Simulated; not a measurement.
# Al_i (6-fold void) in AlN (F-43m): charge-transition levels and formation energies

Aim: at which Fermi levels does Al_i (6-fold void) in AlN (F-43m) change its charge? The model is a cell of 54 host atoms with 1 Al put in.

Program: an electronic-structure code. Level of theory: place-levels on r2SCAN runs: charge-transition levels and formation energies with image-charge correction and potential alignment at the atomic sites; PAW set soft_1. Results are calculated unless marked as measured.

Report form: the programs' logs are mostly left out.

## 1. Starting point

The cell holds 55 atoms: 28 Al and 27 N. Its edges and angles: a = 9.269 Å, b = 9.269 Å, c = 9.269 Å, α = 60.0°, β = 60.0°, γ = 60.0°. It derives from AlN (space group F-43m). Nearest the centre at fractional (0.875, 0.208, 0.208): Al55 at 0.00 Å, N2 at 1.81 Å, Al3 at 1.81 Å, Al7 at 1.81 Å, N44 at 1.81 Å, N40 at 1.81 Å, Al45 at 1.81 Å, N38 at 2.84 Å.

Structure file:

```xyz
55
Lattice="0.0000 6.5542 6.5542 6.5542 0.0000 6.5542 6.5542 6.5542 0.0000" Properties=species:S:1:pos:R:3 pbc="T T T"
Al    0.0000    0.0000    0.0000
N     1.0924    1.0924    1.0924
Al    2.1847    2.1847    0.0000
N     3.2771    3.2771    1.0924
Al    4.3695    4.3695    0.0000
N     5.4618    5.4618    1.0924
Al    2.1847    0.0000    2.1847
N     3.2771    1.0924    3.2771
Al    4.3695    2.1847    2.1847
N     5.4618    3.2771    3.2771
Al    6.5542    4.3695    2.1847
N     7.6466    5.4618    3.2771
Al    4.3695    0.0000    4.3695
N     5.4618    1.0924    5.4618
Al    6.5542    2.1847    4.3695
N     7.6466    3.2771    5.4618
Al    8.7389    4.3695    4.3695
N     9.8313    5.4618    5.4618
Al    0.0000    2.1847    2.1847
N     1.0924    3.2771    3.2771
Al    2.1847    4.3695    2.1847
N     3.2771    5.4618    3.2771
Al    4.3695    6.5542    2.1847
N     5.4618    7.6466    3.2771
Al    2.1847    2.1847    4.3695
N     3.2771    3.2771    5.4618
Al    4.3695    4.3695    4.3695
N     5.4618    5.4618    5.4618
Al    6.5542    6.5542    4.3695
N     7.6466    7.6466    5.4618
Al    4.3695    2.1847    6.5542
N     5.4618    3.2771    7.6466
Al    6.5542    4.3695    6.5542
N     7.6466    5.4618    7.6466
Al    8.7389    6.5542    6.5542
N     9.8313    7.6466    7.6466
Al    0.0000    4.3695    4.3695
N     1.0924    5.4618    5.4618
Al    2.1847    6.5542    4.3695
N     3.2771    7.6466    5.4618
Al    4.3695    8.7389    4.3695
N     5.4618    9.8313    5.4618
Al    2.1847    4.3695    6.5542
N     3.2771    5.4618    7.6466
Al    4.3695    6.5542    6.5542
N     5.4618    7.6466    7.6466
Al    6.5542    8.7389    6.5542
N     7.6466    9.8313    7.6466
Al    4.3695    4.3695    8.7389
N     5.4618    5.4618    9.8313
Al    6.5542    6.5542    8.7389
N     7.6466    7.6466    9.8313
Al    8.7389    8.7389    8.7389
N     9.8313    9.8313    9.8313
Al    2.7309    7.1004    7.1004
```

The host's dielectric constants go in as inputs: 4.64 for the electrons alone, 8.51 with the ions, computed on the host (DFPT, PBEsol, on the r2SCAN cell), and a cell off the functional's own equilibrium shifts the ionic part.

The cell's shortest repeat is 9.3 Å.

## 2. Charge states

A transition level is the Fermi level at which two charge states cost the same, so each charge needs its own total energy, at its own relaxed structure.

Each atom starts 0.05 Å or so off its site in a random direction: a symmetric start keeps its symmetry, and would miss off-centre moves and Jahn–Teller distortions. Forces are taken at one point at (¼, ¼, ¼). The cell holds 1 electron fewer than the neutral one, with a uniform background that keeps it neutral on the whole.

The sampling was tested on the host first: at the k-points planned (1x1x1 shifted 0.25 0.25 0.25) its energy lies 0.045 eV an atom from the dense-mesh value, so the final energies take a denser sampling.

One state's input; the others differ in charge, spin, start and seed, and in occupations where the table says so.

Contents of qp1.relax/input.yaml:

```yaml
crystal:
  lattice:
    - [0.0, 2.18472995, 2.18472995]
    - [2.18472995, 0.0, 2.18472995]
    - [2.18472995, 2.18472995, 0.0]
  atoms:
    - { symbol: Al, position: [0.0, 0.0, 0.0] }
    - { symbol: "N", position: [0.25, 0.25, 0.25] }
  supercell: [3, 3, 3]
  defects:
    - { interstitial: { symbol: Al, position: [0.875, 0.208333, 0.208333] } }
total_charge: 1
basis:
  ecutwfc: 500
  xc_grid: 2
hamiltonian:
  xc: r2scan
  pseudopotentials: { kind: paw, paw: { folder: soft_1 } }
kpoints:
  mp_grid: { grid: [1, 1, 1], shift: [0.25, 0.25, 0.25] }
scf:
  occupations: { method: fixed }
  max_iter: 100
output:
  forces: true
  charged_corrections: { epsilon: 4.64, static_epsilon: 8.51 }
relax:
  f_tol: 0.02
  max_steps: 80
  random_displacement: { amplitude: 0.05, seed: 7006 }
checkpoint:
  write: "../qp1.relax.run"
  compress: false
  write_wavefunctions: true
  write_every: 100000
```

On the command line:

```
$ dft run input.yaml --threads 4 --pin off --max-ram 7536MiB --backend cpu --events-out ev --progress --plain --runs-dir out
```

Defect states can disperse in a cell of this size, so the energy is taken again at a 2×2×2 shifted mesh, on the relaxed structure.

The run of this state that the levels use, under r2SCAN:

Contents of qp1.point/input.yaml:

```yaml
crystal:
  checkpoint: "../qp1.relax.run"
  host: checkpoint
total_charge: 1
basis:
  ecutwfc: 500
  xc_grid: 2
hamiltonian:
  xc: r2scan
  pseudopotentials: { kind: paw, paw: { folder: soft_1 } }
kpoints:
  mp_grid: { grid: [2, 2, 2], shift: [0.5, 0.5, 0.5] }
scf:
  occupations: { method: fermi_dirac, width: 0.01 }
  max_iter: 100
output:
  forces: true
  eigenvalues: true
  charged_corrections:
    epsilon: 4.64
    static_epsilon: 8.51
    defect_position: [0.875, 0.208333, 0.208333]
  eigenstates: { localisation: true }
  populations: true
  band_densities: [{ bands: [v1, v1] }, { bands: [c1, c1] }]
  write_density: true
  write_potential: true
  volumetric_format: npy
  elf: true
checkpoint:
  read: "../qp1.relax.run"
  write: "../qp1.point.run"
  compress: false
  write_wavefunctions: false
  write_every: 100000
```

Relaxations under r2SCAN at one point at (¼, ¼, ¼); times on 4 threads of Arm Neoverse V1, shared host:

```csv
charge,moment (μB),occupations,outcome,steps,largest displacement against the far atoms (Å),time
0,1,fixed,converged,14,0.75,4.4 min
+1,0,fixed,converged,13,0.83,92 s
+2,1,fixed,converged,11,0.88,3.4 min
+3,0,fixed,converged,12,0.94,90 s
+1,2,fixed,converged,11,0.90,3.4 min
```

Single points under r2SCAN at a 2×2×2 shifted mesh; times on 4 threads of Arm Neoverse V1, shared host:

| charge | moment (μB) | occupations | outcome | time |
| --- | --- | --- | --- | --- |
| 0 | 1 | fermi-dirac | converged | 2 min |
| +1 | 0 | fermi-dirac | converged | 51 s |
| +2 | 1 | fermi-dirac | converged | 2.3 min |
| +3 | 0 | fermi-dirac | converged | 35 s |
| +1 | 2 | fermi-dirac | converged | 2.4 min |

Distances (Å) from Al55 to the nearest atoms after relaxation with r2SCAN:

```csv
charge,moment (μB),1.,2.,3.,4.,5.,6.
0,1,N 1.83,N 1.88,N 1.91,N 1.95,Al 2.29,Al 2.30
+1,0,N 1.87,N 1.87,N 1.87,N 1.88,Al 2.28,Al 2.28
+1,2,N 1.86,N 1.86,N 1.87,N 1.87,Al 2.28,Al 2.37
+2,1,N 1.84,N 1.84,N 1.84,N 1.85,Al 2.34,Al 2.34
+3,0,N 1.81,N 1.81,N 1.81,N 1.81,Al 2.41,Al 2.41
```

## 3. place-levels, r2SCAN

A charged cell interacts with its images and the background, and its potential has another zero than the host's. place-levels removes the first by a point-charge model, screened by the static dielectric constant since the ions have relaxed around the charge, and the second by comparing potentials at atoms far from the defect.

The host is a run of the defect-free crystal in the same cutoffs, grids and k-points, so that basis and sampling errors cancel in part in the differences. The host is run in a cell of 2 atoms on a matching mesh. Its band edges are searched through the zone by a band path, so the gap is smaller than, or equal to, that on the mesh. Chemical potentials are energies per atom of Al (fcc), run with the same functional and cutoff.

Contents of levels.point.yaml:

```yaml
host:
  run: host.point.run
states: [q0_M1.point.run, qp1.point.run, qp2_M1.point.run, qp3.point.run, qp1_M2.point.run]
geometry_from:
  q0_M1.point.run: q0_M1.relax.run
  qp1.point.run: qp1.relax.run
  qp2_M1.point.run: qp2_M1.relax.run
  qp3.point.run: qp3.relax.run
  qp1_M2.point.run: qp1_M2.relax.run
  host.point.run: host.relax.run
chemical_potentials:
  Al:
    energy: -540.418346
    dataset: <sha256 of the dataset>
epsilon: 4.64
static_epsilon: 8.51
vertical:
  - { from: qp1.point.run, to: qp1.point_neutral.run }
  - { from: qp2_M1.point.run, to: qp2_M1.point_neutral.run }
  - { from: qp3.point.run, to: qp3.point_neutral.run }
  - { from: qp1_M2.point.run, to: qp1_M2.point_neutral.run }
```

On the command line:

```
$ dft place-levels levels.point.yaml -- --threads 4 --pin off --max-ram 7536MiB
```

Elapsed: 0.65 s, on 4 threads of Arm Neoverse V1, shared host.

Under r2SCAN the gap is 3.92 eV, (+3/+2) 3.06, (+2/+1) 3.65, (+1/0) 4.21 (outside the gap) eV.

Levels between the charges placed, in eV above the valence top:

|  | gap (eV) | (+3/+2) | (+2/+1) | (+1/0) |
| --- | --- | --- | --- | --- |
| r2SCAN | 3.92 | 3.06 | 3.65 | 4.21 |

Corrections by state:

```
charge  moment (μB)  image terms and alignment (eV)  band filling (eV)  ε used  over the lowest of its charge, as the program ranks them, band filling apart (eV)
    +3          0.0                           3.337                  -    8.51                                                                              0.000
    +2          1.0                           1.729                  -    8.51                                                                              0.000
    +1          0.0                           0.593                  -    8.51                                                                              0.000
     0          1.0                           0.000                  -       -                                                                              0.000
    +1          2.0                           0.607                  -    8.51                                                                              0.116
```

The charged structures listed were also run neutral, and place-levels reads from each pair, by the potential or the spins, how wide the charge is by which they differ; that can be the carrier of either run.

| charge | rms radius (Å) | spread where it is widest against the cell (Å) | wide from (Å) | reading |
| --- | --- | --- | --- | --- |
| +3 | 4.3 | 2.49 | 1.31 | wide |
| +2 | 4.1 | 2.36 | 1.31 | wide |
| +1 | 4.0 | 2.31 | 1.31 | wide |

The neutral runs of these pairs need not share the spin of the lowest neutral state, and very wide values only mean spread over the cell.

From the program's caveats on the states, each cut to its opening words:

- charge +3, +2 (1 μB), +1, +1 (2 μB): how wide its charge is, is not read beside other atoms or cores, and a band state would take no correction
- charge +3: its alignment with the host at atomic sites is doubtful: the mean over the far sites moves by -0.0842 eV from their farther parts to their nearer, more than [...]
- charge +3: the far atoms show a dipole or second moment of the defect's charge, for which the correction takes or leaves out 0.429 eV: further moments aren't read, and [...]
- charge +2 (1 μB): its alignment with the host at atomic sites is doubtful: the mean over the far sites moves by -0.0744 eV from their farther parts to their nearer, more than [...]
- charge +2 (1 μB): the host's ions (past the first shell or, of a walk that freed a part, those that it held) aren't shown at rest: they stand up to 0.213 Å off their sites, 1.62 [...]
- charge +2 (1 μB), 0 (1 μB), +1 (2 μB): flagged: stability check not made
- charge +1: the host's ions (past the first shell or, of a walk that freed a part, those that it held) aren't shown at rest: they stand up to 0.211 Å off their sites, 2.96 [...]
- charge +1 (2 μB): its alignment with the host at atomic sites is doubtful: the mean over the far sites moves by -0.0521 eV from their farther parts to their nearer, more than [...]
- charge +1 (2 μB): the host's ions (past the first shell or, of a walk that freed a part, those that it held) aren't shown at rest: they stand up to 0.209 Å off their sites, 2.93 [...]
- charge +1 (2 μB): its moments are held at its close (magnetization.spin_locking), by a field of 0.082 eV a Bohr magneton, and its energy and levels are of the state that this [...]

Chemical potentials of the elements' reference phases, run alike. Formation energies (elemental references), with the Fermi level at the valence top and at the conduction bottom (gap 3.92 eV):

```
charge  at valence top (eV)  at conduction bottom (eV)  correction included (eV)
    +3                -1.10                      10.66                      3.34
    +2                 1.96                       9.80                      1.73
    +1                 5.61                       9.53                      0.59
     0                 9.82                       9.82                      0.00
```

Fermi level (eV), lowest formation energy (eV) and a bar from the least value:
```
     0.00      -1.10 
     0.36      -0.03 ###
     0.71       1.04 ######
     1.07       2.11 #########
     1.42       3.17 ############
     1.78       4.24 ###############
     2.14       5.32 ##################
     2.49       6.39 #####################
     2.85       7.46 ########################
     3.21       8.37 ###########################
     3.56       9.08 #############################
     3.92       9.53 ##############################
```

## 4. Effect of the sampling

The relaxations' own energies give the levels at their sampling, for comparison.

Contents of levels.relax_mesh.yaml:

```yaml
host:
  run: host.relax.run
states: [q0_M1.relax.run, qp1.relax.run, qp2_M1.relax.run, qp3.relax.run, qp1_M2.relax.run]
chemical_potentials:
  Al:
    energy: -540.418346
    dataset: <sha256 of the dataset>
```

On the command line:

```
$ dft place-levels levels.relax_mesh.yaml -- --threads 4 --pin off --max-ram 7536MiB
```

Run time: 0.17 s. Hardware: 4 threads.

Levels between neighbouring charges, in eV above the valence top:

|  | gap (eV) | (+3/+2) | (+2/+1) | (+1/0) |
| --- | --- | --- | --- | --- |
| one point at (¼, ¼, ¼) | 3.87 | 3.09 | 3.69 | 4.07 |
| a 2×2×2 shifted mesh | 3.92 | 3.06 | 3.65 | 4.21 |

Going from one point at (¼, ¼, ¼) to a 2×2×2 shifted mesh moves the levels that carry no band-filling term by up to 0.13 eV and formation energies against the elements by up to 0.22 eV.

## 5. Levels against the band edges, PBEsol

PBEsol on the same structure is run to see how far the result rests on the functional, though not on the errors that semilocal functionals share.

Contents of qp1.pbesol/input.yaml:

```yaml
crystal:
  checkpoint: "../qp1.relax.run"
  host: checkpoint
total_charge: 1
basis:
  ecutwfc: 420
  xc_grid: 2
hamiltonian:
  xc: pbesol
  pseudopotentials: { kind: paw, paw: { folder: soft_1 }, xc_functional: pbe }
kpoints:
  mp_grid: { grid: [2, 2, 2], shift: [0.5, 0.5, 0.5] }
scf:
  occupations: { method: fermi_dirac, width: 0.01 }
  max_iter: 100
output:
  forces: true
  eigenvalues: true
  charged_corrections:
    epsilon: 4.64
    static_epsilon: 8.51
    defect_position: [0.875, 0.208333, 0.208333]
checkpoint:
  write: "../qp1.pbesol.run"
  compress: false
  write_wavefunctions: false
  write_every: 100000
```

Wall time 21 s (4 threads); peak memory 1.9 GiB.

Contents of levels.pbesol.yaml:

```yaml
host:
  run: host.pbesol.run
  levels_from: { run: edges.pbesol.run }
states: [q0_M1.pbesol.run, qp1.pbesol.run, qp2_M1.pbesol.run, qp3.pbesol.run, qp1_M2.pbesol.run]
geometry_from:
  q0_M1.pbesol.run: q0_M1.relax.run
  qp1.pbesol.run: qp1.relax.run
  qp2_M1.pbesol.run: qp2_M1.relax.run
  qp3.pbesol.run: qp3.relax.run
  qp1_M2.pbesol.run: qp1_M2.relax.run
  host.pbesol.run: host.relax.run
chemical_potentials:
  Al:
    energy: -524.554572
    dataset: <sha256 of the dataset>
```

On the command line:

```
$ dft place-levels levels.pbesol.yaml -- --threads 4 --pin off --max-ram 7536MiB
```

Wall time 0.37 s (4 threads).

Under PBEsol the gap is 3.18 eV, (+3/+2) 2.57, (+2/+1) 3.13, (+1/0) 3.86 (outside the gap) eV.

## 6. Cost and result

Levels between neighbouring charges, in eV above each run's own valence top:

```csv
,gap (eV),(+3/+2),(+2/+1),(+1/0),CPU time a state at this stage (restarts are quicker than cold starts)
"r2SCAN, 2×2×2 shifted mesh",3.92,3.06,3.65,4.21,6.2 min
"PBEsol on r2SCAN structures, 2×2×2 shifted mesh",3.18,2.57,3.13,3.86,3 min
```

## 7. Results

```
gap of the host                                                             : 3.92 eV (r2SCAN)
level (plus 3/plus 2)                                                       : 3.06 eV above the valence top
level (plus 2/plus 1)                                                       : 3.65 eV above the valence top
level (plus 1/0)                                                            : 4.21 eV above the valence top, past the conduction bottom
lowest of the charges placed, just above the valence top (0.02 eV)          : +3
lowest of the charges placed, just below the conduction bottom (0.02 eV)    : +1
lowest formation energy at mid-gap of the charges run, elemental references : 4.78 eV
standing of these levels                                                    : doubtful, see below
```

What this shows: Of the charges placed (0, +1, +2 and +3), the lowest changes at 3.06 eV (+3/+2) and 3.65 eV (+2/+1) above the valence top, in a gap of 3.92 eV. A neutral run at a charged structure lies 0.20 eV below the neutral state placed. Unless it holds a band carrier, charge 0 isn't at its lowest here, and with that energy the steps would read (+1/0) 4.01 eV, which can change which charges are lowest. (+3/+2) and (+2/+1) lie nearer to a band edge than the share of the finite-size correction in them (1.61 and 1.14 eV), and that correction holds for a localised charge alone. Charges above +3 and below 0 were not placed, so these runs say nothing of levels that involve them. States placed: +3 at 0 μB; +2 at 1 μB; +1 at 0 μB and 2 μB; 0 at 1 μB. Other spin states or structures, where not listed, weren't placed. Corrections reach 3.3 eV, so the cell is small for these charges and their levels are rough. At charge +1, +2 and +3 the atom put in ends up to 0.9 Å from its starting place, so the name tells the start alone and the levels can join different sites. Going from one point at (¼, ¼, ¼) to a 2×2×2 shifted mesh moves the levels that carry no band-filling term by up to 0.13 eV and formation energies against the elements by up to 0.22 eV. The program doubts the alignment of potentials for at least one state, a sign that the cell is small. Keep in mind: r2SCAN makes the gap too small and tends to spread out bound carriers; where a gas molecule sets a chemical potential or the host's formation energy, its binding is uncorrected; force components of up to 0.51 eV/Å remain in a run at the final settings.

[Logs are printed without paths, hosts, clocks, repeated set-up lines and the standing remarks that a program may print on its own settings, such as how far it seeks lower states.]

[Hosts, paths, dates, database ids (printed as entryN), source tags and the programs' standing remarks are cut or masked in the printed files.]

[Where a table of states has a column of steps, it counts the stored structures, which are thinned; the runs took as many ionic steps or more.]

[A defect's name tells the site on which it was built; relaxed atoms can leave that site.]

[For some hosts the program warned that the k-mesh of the response run may be too coarse for force constants and the static dielectric constant; such warnings are not shown here.]
